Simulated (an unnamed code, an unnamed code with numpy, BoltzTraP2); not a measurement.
## Ca2AsI: |S| of holes against n = N_ionised, fitted and tested on a withheld row

System: Ca2AsI, 2 Ca, 1 As and 1 I in the cell, space group R-3m. Cell as run: a = 7.614, b = 7.614, c = 7.614 Å, angles 32.5, 32.5, 32.5°, 4 atoms. From the study “Ca2AsI: polar coupling, polarons and model mobilities”.

Method: DFT LDA, scalar-relativistic, plane waves, PAW (unnamed code). Settings shared by all rows: cutoff 420 eV. The relaxation-time mobilities include in-scattering, computed again from the inputs after a first pass without it. The continuum model cannot tell whether a carrier traps itself on a few atoms, as holes do in many halides and oxides. Two models stand side by side: the polaron model dresses the carrier and counts polar modes alone, while the relaxation-time model keeps the bare mass and adds acoustic and impurity scattering, so their mobilities need not agree. Hellwarth's formula also reads low where kT is well under the phonon energy, by about 3kT/2ħω. These are closed-form models on parabolic, isotropic bands, good for trends.

Parabolic valleys; elastic rates added, polar scattering with in-scattering (Rode's ladder).

Computed values, one withheld:

| n = N_ionised (cm⁻³) | \|S\| of holes (μV/K) |
| --- | --- |
| 1.000e15 | 1151 |
| 1.000e16 | ? |
| 1.000e17 | 756 |
| 1.000e18 | 565 |
| 1.000e19 | 380 |
| 1.000e20 | 196 |

Q: What |S| of holes should the row at n = N_ionised = 1.000e16 cm⁻³ hold? Fit a suitable law to the other rows.

**Law.** For a non-degenerate semiconductor the Seebeck coefficient moves by (k/e) ln 10 = 198 μV/K for each decade of carriers, a straight line in log10 n. Only rows with |S| over 200 μV/K (a picked bound, near the onset of degeneracy) and past any maximum of |S| are used. In symbols, S = c0 + c1 log10 n, with |S| of holes in μV/K.

**Fit.** Least squares on 4 rows: the means are 17.25 for log10 n and 713 for the value; the sums about the means are Sxx = 8.75 and Sxy = -1690. So c1 = Sxy/Sxx = -193.14 and c0 = 713 − c1 × 17.25 = 4044.71.

| n = N_ionised (cm⁻³) | log10 n | computed | fit | computed − fit |
| --- | --- | --- | --- | --- |
| 1.000e15 | 15 | 1151 | 1147.6 | 3.4 |
| 1.000e17 | 17 | 756 | 761.3 | -5.3 |
| 1.000e18 | 18 | 565 | 568.2 | -3.2 |
| 1.000e19 | 19 | 380 | 375.1 | 4.9 |

The slope is -193 μV/K a decade, 97 % of the non-degenerate 198.

**Prediction.** At n = N_ionised = 1.000e16 cm⁻³, log10 n = 16, so the law predicts 954.5 μV/K. The computed value is 953 μV/K, 1.5 below the prediction (0.2 % of it). The row lies between fitted rows, so this is an interpolation. The miss is smaller than the rms residual of the fit, 4.3.

Measured cost of this study's runs, whether or not they are used above (LDA, Ca2AsI, 4 atoms), all on 2 threads of Intel Xeon Platinum 8375C at 2.90GHz (Ice Lake), shared host:

| program | run | k-mesh | cutoff | dense mesh | runs | wall time |
| --- | --- | --- | --- | --- | --- | --- |
| unnamed code | SCF | 6×6×6 | 420 eV | – | 1 | 3.6 s |
| unnamed code | cell relaxation | 9×9×9 | 420 eV | – | 3 | 12 to 45 s each |
| unnamed code | SCF, dense-mesh levels and bands, from a saved state | 9×9×9 | 420 eV | 18×18×18 | 1 | 28 s |
| unnamed code | SCF and states at listed k-points, from a saved state | 9×9×9 | 420 eV | – | 1 | 9.2 s |
| BoltzTraP2 | BoltzTraP2 interpolation and integration | – | – | 18×18×18 | 1 | 7.7 s |
| unnamed code | relaxation of atoms and states at listed k-points | 6×6×6 | 420 eV | – | 6 | 8.6 to 18 s each |
| unnamed code | relaxation of atoms | 6×6×6 | 420 eV | – | 1 | 18 s |
| unnamed code | DFPT phonons | 9×9×9 | 420 eV | – | 1 | 7.5 min |

[Hosts, paths, dates, database ids (printed as entryN), source tags and the programs' standing remarks are cut or masked in the printed files.]
